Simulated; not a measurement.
# Optical response of a layer of CrBr2 (model structure), part 2 of 2

Aim: how much light one layer of CrBr2 (model structure) absorbs, and at which energies. The cell was made here by substitution or stacking, whether or not such a phase is known.

DFT, PBE+U, plane-wave PAW, default files, scalar-relativistic, independent-particle optical response without local fields.

So far: Set-up; Relaxation.

**3. Ground state and bands**

First the ground state: is it a metal or has it a gap?

This step: DFT, PBE+U, plane-wave PAW, default files, scalar-relativistic, ground state.

The cell differs from the one that the last finished run ended in (c 29.783 → 18.000 Å).

Contents of input.yaml:

```yaml
crystal:
  lattice:
    - [4.0680132121, 0.0, 0.0]
    - [-2.0340066061, 3.2949311902, 0.0]
    - [0.0, 0.0, 18.0]
  atoms:
    - { symbol: Br, position: [0.0176269304, 0.0352538608, 0.4166902795] }
    - { symbol: Br, position: [0.6490386321, 0.2980772642, 0.5833097205] }
    - { symbol: Cr, position: [0.3333344375, 0.666668875, 0.4999984255], spin: 3.0 }
magnetization:
  spin_polarized: true
kpoints:
  mp_grid: { grid: [8, 8, 1] }
  band_path:
    path:
      - [0.0, 0.0, 0.0]
      - [-0.69053818, 0.34526909, 0.0]
      - [-0.30946182, -0.34526909, 0.0]
      - [0.0, -0.5, 0.0]
      - [0.0, 0.0, 0.0]
    npoints: 15
scf:
  occupations: { method: fermi_dirac, width: 0.05 }
  n_extra_bands: 9
hamiltonian:
  xc: pbe
  pseudopotentials: { kind: paw }
  hubbard: [{ species: Cr, l: d, u_eff: 3.7 }]
output:
  forces: true
  stress: true
  populations: true
  write_bands: true
  write_density: true
  write_potential: true
  elf: true
  volumetric_format: npy
```

Started as:

```sh
dft run input.yaml --threads 4 --pin off --max-ram 8192MiB --backend cpu --events-out ev --progress --plain --runs-dir out
```

Numbers of over 12 decimals in the logs are rounded to 6 here.

What it wrote:

```text
Warning: the atoms were moved onto the symmetric positions of the space group found under crystal.symmetry.tolerance 1.0e-5 (fractional; no operation is sought that the atoms, as they stand in a round, miss by more than twice it, and no atom is moved by as much as it), and the run uses the moved positions. Before a round's move an operation carried an atom to 4.05e-5 Å from where it should land, the largest such dist [...]
[...]
Crystal: 3 atoms, lattice volume = 241.269 Å³
Basis set: ecut = 420 eV, 4737 PW (Γ), exchange–correlation on 60×54×250 points (8 copies of the dense FFT grid, shifted against one another)
Bands: 23, of which v1, the nominal top of the filled ones, is band 14 counted from 1 (13 counted from 0)
Symmetry: 4 space group operations
[...]
k-points: 21 of 64
[...]
Starting moments: Σ|m| = 3 μB on 1 of 3 sites
[...]
SCF iter   1: F=—  HF=-8944.089787 eV  |F-HF|=—  |Δ(HF+E_count)|=         —  Δρ=2.34e-2 (↑1.45e-2 ↓2.34e-2)  dr2=2.99e0  dr2_m=3.60e-1  M=4.000 μB ∫|m|=4.087 μB  β_m=1.00  ethr=3.10e-3  ⟨swp⟩=8.8  Hψ=6072  notcnv=0  defer=7
[...]
SCF iter   2: F=—  HF=-8944.313462 eV  |F-HF|=—  |Δ(HF+E_count)|=   2.24e-1  Δρ=9.72e-3 (↑8.78e-3 ↓9.72e-3)  dr2=6.79e-1  dr2_m=5.15e-2  M=4.000 μB ∫|m|=4.279 μB  β_m=1.00  ethr=3.10e-3  ⟨swp⟩=3.1  Hψ=2116  notcnv=0  defer=130
[...]
spin=Collinear: Resta preconditioning applied to the charge; magnetization (m = ρ↑ − ρ↓) channel mixes plain (no charge-response kernel on spin).
SCF iter   3: F=—  HF=-8944.442450 eV  |F-HF|=—  |Δ(HF+E_count)|=   1.29e-1  Δρ=4.97e-3 (↑4.97e-3 ↓3.83e-3)  dr2=7.13e-2  dr2_m=1.30e-2  M=4.000 μB ∫|m|=4.360 μB  β_m=1.00  ethr=2.43e-3  ⟨swp⟩=2.3  Hψ=1467  notcnv=0  defer=130
[...]
SCF iter  14: F=-8944.837229 eV  HF=-8944.837229 eV  |F-HF|=9.51e-10  |Δ(HF+E_count)|=   3.15e-8  Δρ=7.78e-7 (↑7.78e-7 ↓1.42e-7)  dr2=1.71e-9  dr2_m=3.57e-10  M=4.000 μB ∫|m|=4.249 μB  ethr=5.89e-11  ⟨swp⟩=7.3  Hψ=5366  notcnv=0
SCF 1 converged in 14 iterations: F = -8944.837229 eV  dr2 = 1.71e-9
[...]
Symmetry: 2 space group operations
k-points: 34 of 64
[...]
SCF iter   4: F=-8944.837229 eV  HF=-8944.837229 eV  |F-HF|=3.46e-11  |Δ(HF+E_count)|=   3.25e-9  Δρ=5.57e-8 (↑5.57e-8 ↓5.50e-8)  dr2=4.76e-11  dr2_m=1.94e-12  M=4.000 μB ∫|m|=4.249 μB  ethr=1.77e-10  ⟨swp⟩=1.0  Hψ=3400  notcnv=0
an SCF along what the orbitals of the run's state read of its open shells (or to have them read: on a GPU, or by another smearing), with 2 of the crystal's symmetry operations given up (34 k-points in place of 21), reached no lower state that the run goes on to. This is no proof of a minimum
WARN: The output density's exchange-correlation potential varies sharply where the density is thin. Do not read a vacuum level from v_tot or v_xc, or from such a field of the output density. On a cell that repeats whose density bears no net charge and no dipole along the vacuum's axis use v_es (v_loc + v_h of the components); under efield.dipole_correction with no amplitude use v_es + v_field, which holds any externa [...]
NSCF: frozen V_eff on 61 k-points
SCF converged after 14 iterations
[...]
Magnetization: 4.0000 μB (16.0000 up, 12.0000 down)
Absolute magnetization: 4.2475 μB (∫|ρ↑−ρ↓|, with the PAW one-centre terms)
[...]
Per-site moments (μB) at R_I (Å): [(-0.046809, 1.057886), (-0.046809, 1.057886), (3.616340, 1.057886)]
Free energy (F): -8944.837229 eV
[...]
Internal energy: -8944.837228 eV  (E = F + TS)
E sigma→0 (E₀):  -8944.837228 eV
Entropy (-TS):   -0.000000 eV (-0.000 meV/atom)
Fermi energy:    -1.794123 eV
[...]
--- Forces (eV/Å), atoms counted from 1 ---
  atom   1  Br    -0.00000000     0.00012203    -0.00020197
  atom   2  Br     0.00000000    -0.00012203     0.00020197
  atom   3  Cr     0.00000000     0.00000000     0.00000000
  max |Σ_I F_I| component: 1.26e-29 eV/Å
--- Stress (GPa, compression-positive) ---
        0.003148       0.000000       0.000000
        0.000000       0.001946      -0.000273
        0.000000      -0.000275       0.000620
  P = ⅓ Tr σ = 0.0019 GPa (0.019 kbar)
--- Band table (eV; the first three rows and the last of 42) ---
  k-point 0 ↑: bands = [... 10 lower, -4.8285, -4.2273, -4.1848, -3.8351, -3.7709, -2.3528, -0.8282, 1.1777, ... 5 higher]
  k-point 1 ↑: bands = [... 10 lower, -5.1847, -4.3516, -4.1586, -3.7961, -3.7272, -2.4686, -1.0722, 1.7281, ... 5 higher]
  k-point 2 ↑: bands = [... 10 lower, -5.6602, -4.5604, -4.2505, -3.8927, -3.8566, -2.5715, -1.1890, 2.6617, ... 5 higher]
  k-point 20 ↓: bands = [... 10 lower, -4.8360, -4.2284, 1.3401, 1.9548, 1.9847, 2.7449, 2.8439, 4.3302, ... 5 higher]
Occupation matrices written to <dir>
--- Löwdin populations: 3 sites ---
  site symbol       q [e]    m [muB]
     0     Br      7.3572    -0.0462
     1     Br      7.3572    -0.0462
     2     Cr     13.1379     4.0427
  spilling = 0.005277 (of n_electrons = 28.000000)
```

The job ended after 17 s (4 threads of Intel Xeon Platinum 8488C (Sapphire Rapids), shared host; peak memory 1.2 GiB; 65 s of CPU time).

Reading the cycles: dr2 is the Hartree energy of the density residual (eV), the measure of convergence; HF is the Harris–Foulkes estimate of the energy, which meets the free energy F at convergence.

Numbers from this step:

| Item | Value |
| --- | --- |
| free energy | -8944.8372 eV |
| Fermi energy | -1.794 eV |
| gap by band count | 1.164 eV |
| magnetization | 4.000 μB |
| absolute magnetization | 4.247 μB |
| site moments | -0.04681, -0.04681, 3.616 μB |
| electrons | 28 |
| symmetry operations | 4 |
| gap on the path | 1.153 eV |

There is a gap, 1.15 eV on the path, so no carriers' term is needed.

Both spins together. Electronic bands along the path, in eV, zero at the Fermi level; v1 is the highest filled band, c1 the lowest empty one:

```csv
point,v4,v3,v2,v1,c1,c2,c3,c4
Γ,-2.04,-1.99,-1.98,-0.56,0.97,2.97,2.97,3.49
0.47 of the way,-2.26,-2.23,-2.06,-1.07,0.76,3.17,3.58,3.66
X,-2.67,-2.58,-2.28,-1.00,0.83,3.32,3.90,3.99
0.47 of the way,-2.69,-2.64,-2.45,-0.76,0.98,3.13,3.36,4.04
A1,-2.67,-2.58,-2.28,-1.00,0.83,3.32,3.90,3.99
0.47 of the way,-2.76,-2.73,-2.27,-0.90,0.94,3.44,3.75,4.03
Y,-2.77,-2.69,-2.39,-0.69,0.97,3.27,3.65,3.89
0.53 of the way,-2.30,-2.05,-2.04,-0.78,0.59,2.96,3.75,3.87
Γ,-2.04,-1.99,-1.98,-0.56,0.97,2.97,2.97,3.49
```

Spin density in the ca plane at fractional y = 0.035, with atoms of Br within 0.2 Å of it.

Ten even steps from '0' (-0.017 e/Å³) to '9' (0.066 e/Å³), each cell a mean:
```
22222222222222222210012222222222222222222222
22222222222222222211123321122222222222222222
22222222222222222222355421112222222222222222
22222222222222222223698420012222222222222222
22222222222222222223699420012222222222222222
22222222222222222222466421112222222222222222
22222222222222222211233321122222222222222222
22222222222222222210012222222222222222222222
22222222222222222120012222222222222222222222
```
Atoms in or near the plane, at fractional coordinates: Br at (0.42, 0.02).

Valence density in the ca plane at fractional y = 0.035, with atoms of Br within 0.2 Å of it. It is the smooth field of the valence electrons, not physical close to the nuclei.

Values in units of 1e-1 e/Å³, 5 rows by 16 columns, each cell a mean:
```
0.0 0.0 0.0 0.0 0.0 1.5 8.6 5.8 0.7 0.6 0.2 0.0 0.0 0.0 0.0 0.0
0.0 0.0 0.0 0.0 0.0 0.3 1.8 1.6 2.2 4.2 0.8 0.0 0.0 0.0 0.0 0.0
0.0 0.0 0.0 0.0 0.0 0.1 0.5 1.0 3.3 6.7 1.3 0.0 0.0 0.0 0.0 0.0
0.0 0.0 0.0 0.0 0.0 0.6 4.6 2.9 1.3 2.1 0.5 0.0 0.0 0.0 0.0 0.0
0.0 0.0 0.0 0.0 0.0 2.0 8.2 6.9 0.6 0.3 0.1 0.0 0.0 0.0 0.0 0.0
```
Atoms in or near the plane, at fractional coordinates: Br at (0.42, 0.02).

**4. Spectrum**

The spectrum is a sum over vertical transitions between filled and empty bands at the fixed density, so many empty bands are needed.

This step: DFT, PBE+U, plane-wave PAW, default files, scalar-relativistic, independent-particle optical response without local fields.

input.yaml, the sections that differ from step 3:

```yaml
kpoints:
  mp_grid: { grid: [8, 8, 1] }
scf:
  occupations: { method: gaussian, width: 0.02 }
output:
  optics:
    e_range: [0, 12]
    de: 0.05
    sigma: 0.1
    nscf_kmesh: { grid: [14, 14, 1] }
    bands: { spectra_wanted_up_to: 12 }
# crystal, magnetization, hamiltonian: as in step 3
```

What it wrote:

```text
[...]
Crystal: 3 atoms, lattice volume = 241.269 Å³
Basis set: ecut = 420 eV, 4737 PW (Γ)
Bands: 20, of which v1, the nominal top of the filled ones, is band 14 counted from 1 (13 counted from 0)
Symmetry: 4 space group operations
[...]
k-points: 21 of 64
[...]
Starting moments: Σ|m| = 3 μB on 1 of 3 sites
[...]
SCF iter   1: F=—  HF=-8944.075446 eV  |F-HF|=—  |Δ(HF+E_count)|=         —  Δρ=2.34e-2 (↑1.52e-2 ↓2.34e-2)  dr2=2.99e0  dr2_m=3.71e-1  M=4.000 μB ∫|m|=4.092 μB  β_m=1.00  ethr=3.10e-3  ⟨swp⟩=9.5  Hψ=5401  notcnv=0
[...]
SCF iter  17: F=-8944.837300 eV  HF=-8944.837300 eV  |F-HF|=3.64e-12  |Δ(HF+E_count)|=  6.18e-11  Δρ=1.86e-8 (↑1.86e-8 ↓1.19e-8)  dr2=1.95e-12  dr2_m=1.58e-13  M=4.000 μB ∫|m|=4.249 μB  ethr=1.00e-12  ⟨swp⟩=2.3  Hψ=1609  notcnv=0
SCF 1 converged in 17 iterations: F = -8944.837300 eV  dr2 = 1.95e-12
[...]
Symmetry: 2 space group operations
k-points: 34 of 64
[...]
SCF iter   3: F=-8944.837300 eV  HF=-8944.837300 eV  |F-HF|=7.20e-9  |Δ(HF+E_count)|=   1.40e-7  Δρ=9.67e-7 (↑9.67e-7 ↓8.50e-7)  dr2=1.03e-8  dr2_m=2.58e-10  M=4.000 μB ∫|m|=4.249 μB  ethr=3.57e-10  ⟨swp⟩=1.0  Hψ=2992  notcnv=0
[...]
output.optics: what the bands over the 49 summed would add to eps1, eps2 and the energy-loss function is held between a lower and an upper bound (8 Lanczos steps). eps1, eps2 and their loss function (loss_summed_bands) are given on every row as the summed bands alone make them. Along an axis, on a row where the two bounds hold the loss function to about 1 % of the greater of itself and 0.5 % of |1/eps|, its cell (loss_completed) is given, with the completed eps1 and eps2 that it is formed of (a cell that is left empty reads nan in the table and null in the record). The two bounds hold it so along every axis on all 241 rows up to 12.000 eV. [rest of the remark cut]
SCF converged after 17 iterations
Magnetization: 4.0000 μB (16.0000 up, 12.0000 down)
Absolute magnetization: 4.2475 μB (∫|ρ↑−ρ↓|, with the PAW one-centre terms)
[...]
Per-site moments (μB) at R_I (Å): [(-0.046810, 1.057886), (-0.046810, 1.057886), (3.616339, 1.057886)]
Free energy (F): -8944.837300 eV
[...]
Internal energy: -8944.837300 eV  (E = F + TS)
E sigma→0 (E₀):  -8944.837300 eV
Fermi energy:    -1.770960 eV
[...]
--- Band table (eV; the first three rows and the last of 42) ---
  k-point 0 ↑: bands = [... 10 lower, -4.8285, -4.2273, -4.1847, -3.8351, -3.7709, -2.3527, -0.8281, 1.1779, ... 2 higher]
  k-point 1 ↑: bands = [... 10 lower, -5.1846, -4.3516, -4.1586, -3.7960, -3.7272, -2.4686, -1.0722, 1.7283, ... 2 higher]
  k-point 2 ↑: bands = [... 10 lower, -5.6602, -4.5604, -4.2505, -3.8926, -3.8566, -2.5714, -1.1889, 2.6618, ... 2 higher]
  k-point 20 ↓: bands = [... 10 lower, -4.8360, -4.2284, 1.3402, 1.9549, 1.9848, 2.7450, 2.8440, 4.3302, ... 2 higher]
Occupation matrices written to <dir>
```

Elapsed: 54 s, on 4 threads; peak memory 2.3 GiB.

Read-outs, printed or worked out from the files:

| Property | Result |
| --- | --- |
| magnetization | 4 μB |
| static polarisability along x | 1.786 Å |
| onset (0.5 % absorbance, or the direct gap if higher) | 2.502 eV |
| strongest absorbance peak | 8.201 eV |
| peak absorbance | 12.44 % |
| least direct gap on the mesh | 1.361 eV |
| bands summed | 49 |
| spectra valid up to | 16.77 eV |
| program's estimate of the k-sum error in Im epsilon | 0.04 % |
| electrons in the f-sum | 17.74 |

Table of absorbance of the free sheet by photon energy; read off at these points:

```csv
photon energy (eV),E ∥ x (%),E ∥ y (%)
1.000,0,0
1.250,0.00682,0.00105
1.500,0.196,0.0876
1.750,0.213,0.745
2.000,0.0194,0.334
2.250,0,2.7e-5
2.500,0.476,0.0975
2.750,3.47,0.720
2.850,4.01,0.603
3.000,2.26,1.51
3.250,1.10,5.65
3.500,0.682,3.05
3.750,0.495,2.43
4.000,0.436,2.19
4.250,0.728,2.04
4.500,1.39,3.24
4.750,1.58,1.08
5.000,5.03,1.50
5.250,4.60,3.90
5.500,6.84,7.17
5.700,8.85,8.93
5.750,8.62,9.30
6.000,7.30,9.55
6.250,8.01,8.25
6.450,10.8,8.62
6.500,10.8,8.69
6.750,10.5,9.38
7.000,7.70,9.40
7.250,8.22,11.1
7.500,8.80,9.36
7.750,9.10,8.54
8.000,9.42,10.6
8.200,12.4,13.0
8.250,12.1,13.4
8.500,11.9,12.4
8.750,10.6,10.7
9.000,10.1,9.66
9.250,10.6,10.7
9.500,10.3,11.9
9.750,11.0,11.1
10.000,9.64,10.2
10.250,11.3,11.6
10.500,11.7,9.87
10.750,11.3,9.88
11.000,11.9,11.5
11.200,12.1,11.3
11.250,12.1,11.3
11.500,11.1,12.3
11.600,10.5,12.6
11.750,9.67,11.3
12.000,10.3,10.1
```

The Im polarisability per area has structure finer than the step of the table below, so its rows give means over 0.25 eV, whole bins alone (the curve runs from 0 to 12 eV). Peaks (eV: height): E ∥ x 2.800: 2.32, 5.050: 1.83, 5.700: 2.69, 6.450: 2.97, 8.200: 2.74, 10.350: 2.05; E ∥ y 3.250: 2.90, 4.400: 1.32, 5.850: 3.01, 7.300: 2.77, 8.250: 2.96, 9.600: 2.29, 11.550: 1.96.

Table of Im polarisability per area by photon energy; means over each step:

```csv
photon energy (eV),E ∥ x (Å),E ∥ y (Å)
1.00,1.2e-5,0
1.25,0.0264,0.00518
1.50,0.189,0.111
1.75,0.176,0.656
2.00,0.0257,0.362
2.25,0.00117,0.00173
2.50,0.468,0.117
2.75,1.95,0.393
3.00,1.35,0.907
3.25,0.577,2.51
3.50,0.322,1.52
3.75,0.224,1.04
4.00,0.175,0.861
4.25,0.303,0.876
4.50,0.470,1.07
4.75,0.555,0.381
5.00,1.49,0.533
5.25,1.52,1.22
5.50,2.09,2.18
5.75,2.51,2.84
6.00,2.12,2.75
6.25,2.30,2.29
6.50,2.87,2.27
6.75,2.65,2.38
7.00,1.93,2.40
7.25,1.94,2.68
7.50,2.04,2.24
7.75,2.03,1.95
8.00,2.15,2.34
8.25,2.58,2.84
8.50,2.46,2.61
8.75,2.15,2.19
9.00,1.98,1.89
9.25,2.02,2.02
9.50,1.91,2.25
9.75,1.94,2.04
10.00,1.74,1.86
10.25,1.93,1.98
10.50,1.99,1.65
10.75,1.89,1.64
11.00,1.92,1.83
11.25,1.91,1.79
11.50,1.70,1.91
11.75,1.47,1.75
```

Table of Re polarisability per area by photon energy:

```csv
photon energy (eV),E ∥ x (Å),E ∥ y (Å)
0.00,1.79,1.96
0.25,1.79,1.97
0.50,1.81,1.98
0.75,1.83,2.02
1.00,1.88,2.07
1.25,1.98,2.17
1.50,2.00,2.38
1.75,1.88,2.55
2.00,2.02,1.59
2.25,2.32,2.16
2.50,3.18,2.61
2.75,2.64,2.67
3.00,0.965,3.52
3.25,1.08,2.52
3.50,1.49,1.21
3.75,1.60,1.45
4.00,1.95,1.66
4.25,2.28,2.07
4.50,2.31,1.41
4.75,2.77,1.78
5.00,3.13,2.81
5.25,2.46,2.92
5.50,2.83,3.34
5.75,1.80,2.36
6.00,1.77,1.34
6.25,1.88,1.37
6.50,1.32,1.27
6.75,0.591,1.49
7.00,0.590,1.12
7.25,0.936,0.937
7.50,0.874,0.237
7.75,0.755,0.781
8.00,1.05,0.929
8.25,0.450,0.568
8.50,0.311,-0.0790
8.75,-0.0860,-0.208
9.00,0.105,-0.128
9.25,-0.0232,0.261
9.50,-0.0648,-0.0504
9.75,-0.0600,-0.431
10.00,-0.147,-0.238
10.25,0.0612,-0.526
10.50,-0.270,-0.502
10.75,-0.415,-0.263
11.00,-0.454,-0.449
11.25,-0.684,-0.510
11.50,-0.878,-0.618
11.75,-0.814,-0.991
12.00,-0.807,-1.11
```

**5. Outcome**

| Quantity | Value |
| --- | --- |
| gap on the path | 1.15 eV |
| static polarisability along x | 1.79 Å |
| onset (0.5 % absorbance, or the direct gap if higher) | 2.50 eV |
| strongest absorbance peak | 8.20 eV |
| peak absorbance | 12.4 % |

What this shows: At this level (PBE+U, independent particles) the CrBr2 sheet has a static in-plane polarisability of 1.79 Å and absorbs 0.0 % of green light at normal incidence (E ∥ x). The absorbance passes 0.5 % only at 2.50 eV, 1.14 eV above the least direct gap: the lowest transitions are weak or forbidden for this polarisation, or few states take part. In the base run the highest peak of the absorbance is 12.4 % of normally incident light, at 8.20 eV (E ∥ x, up to 12 eV). Excitons and phonon-assisted transitions are missing, and so are local fields. In the base run ε includes the program's bounded estimate of what the bands above those summed add. The magnetic state comes from one start and need not be the lowest. In the base run the cell is 18.0 Å high, and the in-plane polarisability is (ε − 1) times that height over 4π; a run in another cell uses its own height.

[Logs are printed without paths, hosts, clocks, repeated set-up lines and the standing remarks that a program may print on its own settings, such as how far it seeks lower states.]

[Hosts, paths, dates, database ids (printed as entryN), source tags and the programs' standing remarks are cut or masked in the printed files.]
